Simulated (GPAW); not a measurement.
**Magnetic state of NiC2S2N2 from several starts**

Does NiC2S2N2 prefer parallel or opposed moments, or none?

Program: GPAW 26.7.0. Level of theory: PBE with U = 6 eV on Ni d; plane waves with GPAW's PAW setups, scalar-relativistic. Results are calculated unless marked as measured.

This is a report of a sequence of runs, with most program output left out.

### Step 1. The structure

The structure is monoclinic, space group C2/m (No. 12). Conventional cell: a = 10.507 Å, b = 3.619 Å, c = 6.163 Å, α = 90.00°, β = 107.51°, γ = 90.00°. Nearest to Ni lie 2 N at 1.98 Å and 4 S at 2.48 Å. C has 1 N at 1.19 Å and 1 S at 1.59 Å nearest. S has 1 C at 1.59 Å and 2 Ni at 2.48 Å nearest. Nearest to N lie 1 C at 1.19 Å and 1 Ni at 1.98 Å. Farther neighbours and most contacts between anions are not listed.

Structure file:

```cif
data_structure
_symmetry_space_group_name_H-M 'C2/m'
_symmetry_Int_Tables_number 12
_cell_length_a 10.5070
_cell_length_b 3.6189
_cell_length_c 6.1625
_cell_angle_alpha 90.000
_cell_angle_beta 107.509
_cell_angle_gamma 90.000
_cell_volume 223.47
loop_
_atom_site_label
_atom_site_type_symbol
_atom_site_symmetry_multiplicity
_atom_site_Wyckoff_symbol
_atom_site_fract_x
_atom_site_fract_y
_atom_site_fract_z
_atom_site_occupancy
Ni1 Ni 2 a 0.00000 0.00000 0.00000 1
C1 C 4 i 0.76330 0.00000 0.20860 1
S1 S 4 i 0.62220 0.00000 0.25430 1
N1 N 4 i 0.86750 0.00000 0.16990 1
```

### Step 2. Start 1: ferro +

The parallel start comes first: it fits the smallest cell, keeps the most symmetry and shows whether parallel moments form. A Hubbard U of customary size acts on the open shell; it was not fitted to this crystal.

order1.py

```python
import json
import numpy as np
from ase import Atoms
from ase.parallel import paropen, parprint
from gpaw import GPAW

atoms = Atoms(['Ni', 'C', 'C', 'S', 'S', 'N', 'N'],
    cell=[[5.2535, -1.809445, 0.0],
         [5.2535, 1.809445, 0.0],
         [-1.85402868, 0.0, 5.87700863]],
    scaled_positions=[[0.0, 0.0, 0.0],
         [0.7633, 0.7633, 0.2086],
         [0.2367, 0.2367, 0.7914],
         [0.6222, 0.6222, 0.2543],
         [0.3778, 0.3778, 0.7457],
         [0.8675, 0.8675, 0.1699],
         [0.1325, 0.1325, 0.8301]],
    pbc=True,
    magmoms=[2.0, 0.0, 0.0, 0.0, 0.0, 0.0, 0.0])
atoms.calc = GPAW(mode={'name': 'pw', 'ecut': 700},
    xc='PBE',
    kpts={'size': (8, 8, 4), 'gamma': True},
    occupations={'name': 'fermi-dirac', 'width': 0.05},
    convergence={'density': 1e-05, 'energy': 1e-05},
    maxiter=200,
    setups={'Ni': ':d,6.0'},
    symmetry={'tolerance': 1e-4},
    txt='order1.txt')
e = atoms.get_potential_energy(force_consistent=True)
res = {'free_energy': e, 'energy_sigma0': atoms.get_potential_energy(), 'fermi_energy': atoms.calc.get_fermi_level()}
res['moments'] = atoms.get_magnetic_moments().tolist()
res['total'] = atoms.get_magnetic_moment()
parprint('site moments (muB):', np.round(res['moments'], 3))
parprint(f"total moment: {res['total']:.3f} muB")
parprint(f'free energy: {e:.6f} eV')
atoms.calc.write('order1.gpw')
with paropen('results.json', 'w') as f:
    json.dump(res, f)
```

The run is started by

```bash
$ OMP_NUM_THREADS=1 mpirun -n 4 gpaw python order1.py > order1.log
```

Elapsed: 7.9 min, on 4 MPI ranks of Intel Xeon Platinum 8259CL at 2.50GHz (Skylake/Cascade Lake), shared host; peak memory 1.6 GiB; 31 min of CPU time.

The program warns that the cell vectors are strongly skewed. A reduced cell would be the safer input.

Spin moment in the augmentation sphere by atom:

| atom | spin moment in the augmentation sphere (μB) |
| --- | --- |
| Ni1 | 1.68 |
| C2 | 0.00 |
| C3 | 0.00 |
| S4 | 0.06 |
| S5 | 0.06 |
| N6 | 0.03 |
| N7 | 0.03 |

Numbers from this step:

```
magnetization : 2.000 μB
final state   : ferromagnetic
```

After 18 cycles the largest moment stands at 1.68 μB.

### Step 3. Order 2, typed as antiferro q=(0,1/2,0) +-

An opposed order shows whether the pairs that it reverses prefer unlike signs.

The cell is doubled to 14 atoms to hold this order. Its mesh is chosen so that both cells sample the same points.

order2.py

```python
import json
import numpy as np
from ase import Atoms
from ase.parallel import paropen, parprint
from gpaw import GPAW

atoms = Atoms(['Ni', 'Ni', 'C', 'C', 'C', 'C', 'S', 'S', 'S', 'S', 'N', 'N', 'N', 'N'],
    cell=[[5.2535, -1.809445, 0.0],
         [10.507, 3.61889, 0.0],
         [-1.85402868, 0.0, 5.87700863]],
    scaled_positions=[[0.0, 0.0, 0.0],
         [0.0, 0.5, 0.0],
         [0.7633, 0.38165, 0.2086],
         [0.7633, 0.88165, 0.2086],
         [0.2367, 0.11835, 0.7914],
         [0.2367, 0.61835, 0.7914],
         [0.6222, 0.3111, 0.2543],
         [0.6222, 0.8111, 0.2543],
         [0.3778, 0.1889, 0.7457],
         [0.3778, 0.6889, 0.7457],
         [0.8675, 0.43375, 0.1699],
         [0.8675, 0.93375, 0.1699],
         [0.1325, 0.06625, 0.8301],
         [0.1325, 0.56625, 0.8301]],
    pbc=True,
    magmoms=[2.0, -2.0, 0.0, 0.0, 0.0, 0.0, 0.0, 0.0, 0.0, 0.0, 0.0, 0.0, 0.0, 0.0])
atoms.calc = GPAW(mode={'name': 'pw', 'ecut': 700},
    xc='PBE',
    kpts={'size': (8, 4, 4), 'gamma': True},
    occupations={'name': 'fermi-dirac', 'width': 0.05},
    convergence={'density': 1e-05, 'energy': 1e-05},
    maxiter=200,
    setups={'Ni': ':d,6.0'},
    symmetry={'tolerance': 1e-4},
    txt='order2.txt')
e = atoms.get_potential_energy(force_consistent=True)
res = {'free_energy': e, 'energy_sigma0': atoms.get_potential_energy(), 'fermi_energy': atoms.calc.get_fermi_level()}
res['moments'] = atoms.get_magnetic_moments().tolist()
res['total'] = atoms.get_magnetic_moment()
parprint('site moments (muB):', np.round(res['moments'], 3))
parprint(f"total moment: {res['total']:.3f} muB")
parprint(f'free energy: {e:.6f} eV')
atoms.calc.write('order2.gpw')
with paropen('results.json', 'w') as f:
    json.dump(res, f)
```

The run is started by

```bash
$ OMP_NUM_THREADS=1 mpirun -n 4 gpaw python order2.py > order2.log
```

The job ended after 23 min (4 MPI ranks; peak memory 3.2 GiB; 1.5 h of CPU time).

Spin moment in the augmentation sphere by atom:

```csv
atom,spin moment in the augmentation sphere (μB)
Ni1,1.69
Ni2,-1.69
C3,0.00
C4,0.00
C5,0.00
C6,0.00
S7,0.00
S8,0.00
S9,0.00
S10,0.00
N11,-0.02
N12,0.02
N13,0.02
N14,-0.02
```

Numbers from this step:

```yaml
magnetization: 0 μB
final_state: antiferromagnetic
```

It lies 5.75 meV a seeded atom over the first start, and its largest moment is 1.69 μB against 1.68 μB.

### Step 4. Run 3 (no spin polarisation)

This run holds no moments, which gives a state to set the others against.

nospin.py

```python
import json
import numpy as np
from ase import Atoms
from ase.parallel import paropen, parprint
from gpaw import GPAW

atoms = Atoms(['Ni', 'C', 'C', 'S', 'S', 'N', 'N'],
    cell=[[5.2535, -1.809445, 0.0],
         [5.2535, 1.809445, 0.0],
         [-1.85402868, 0.0, 5.87700863]],
    scaled_positions=[[0.0, 0.0, 0.0],
         [0.7633, 0.7633, 0.2086],
         [0.2367, 0.2367, 0.7914],
         [0.6222, 0.6222, 0.2543],
         [0.3778, 0.3778, 0.7457],
         [0.8675, 0.8675, 0.1699],
         [0.1325, 0.1325, 0.8301]],
    pbc=True)
atoms.calc = GPAW(mode={'name': 'pw', 'ecut': 700},
    xc='PBE',
    kpts={'size': (8, 8, 4), 'gamma': True},
    occupations={'name': 'fermi-dirac', 'width': 0.05},
    convergence={'density': 1e-05, 'energy': 1e-05},
    maxiter=200,
    setups={'Ni': ':d,6.0'},
    symmetry={'tolerance': 1e-4},
    txt='nospin.txt')
e = atoms.get_potential_energy(force_consistent=True)
res = {'free_energy': e, 'energy_sigma0': atoms.get_potential_energy(), 'fermi_energy': atoms.calc.get_fermi_level()}
parprint(f'free energy: {e:.6f} eV')
atoms.calc.write('nospin.gpw')
with paropen('results.json', 'w') as f:
    json.dump(res, f)
```

The run is started by

```bash
$ OMP_NUM_THREADS=1 mpirun -n 4 gpaw python nospin.py > nospin.log
```

Elapsed: 2.6 min, on 4 MPI ranks; peak memory 1.2 GiB; 10 min of CPU time.

Numbers from this step:

| Quantity | Value |
| --- | --- |
| final state | non-magnetic (no spin polarisation) |

It lies 1532 meV a seeded atom over the first start.

### Step 5. The states side by side

These are free energies at a smearing of 0.05 eV, so its entropy term is in the differences. They are divided by the number of seeded atoms, so that cells of unlike size compare. Wavevectors q in the names are fractions of the reciprocal vectors of the first run's cell.

Orders:

| start | final state | typed order kept | energy over the lowest (meV a seeded atom) | largest site moment (μB) | net moment (μB a primitive cell) | mesh matched | CPU time (s) |
| --- | --- | --- | --- | --- | --- | --- | --- |
| ferro + | ferromagnetic | yes | 0 | 1.684 | 2 | yes | 1883 |
| antiferro q=(0,1/2,0) +- | antiferromagnetic | yes | 5.752 | 1.685 | 0 | yes | 5547 |
| no spin polarisation | non-magnetic | - | 1532 | 0 | 0 | yes | 618.8 |

### Step 6. What came out

| Item | Value |
| --- | --- |
| lowest state found | ferromagnetic (typed ferro +) |
| largest site moment | 1.68 μB |
| next state | antiferromagnetic, 5.75 meV a seeded atom higher |
| run without spin seeds, over the lowest | 1532 meV a seeded atom |

The lowest state found is ferromagnetic, reached from the start ferro +, with moments up to 1.68 μB. The next state costs 5.8 meV a seeded atom. Only 3 starts are shown; other collinear patterns, canted and longer-period orders are not.

[Logs and program files are shortened in this print: banners, set-up blocks, solver, clock and traceback lines can be left out without a mark of their own.]

[Logs are printed without paths, hosts, clocks, repeated set-up lines and the standing remarks that a program may print on its own settings, such as how far it seeks lower states.]

[Hosts, paths, dates, database ids (printed as entryN), source tags and the programs' standing remarks are cut or masked in the printed files.]

[Where a cell is said to come from a database of computed structures, the database is the Materials Project.]
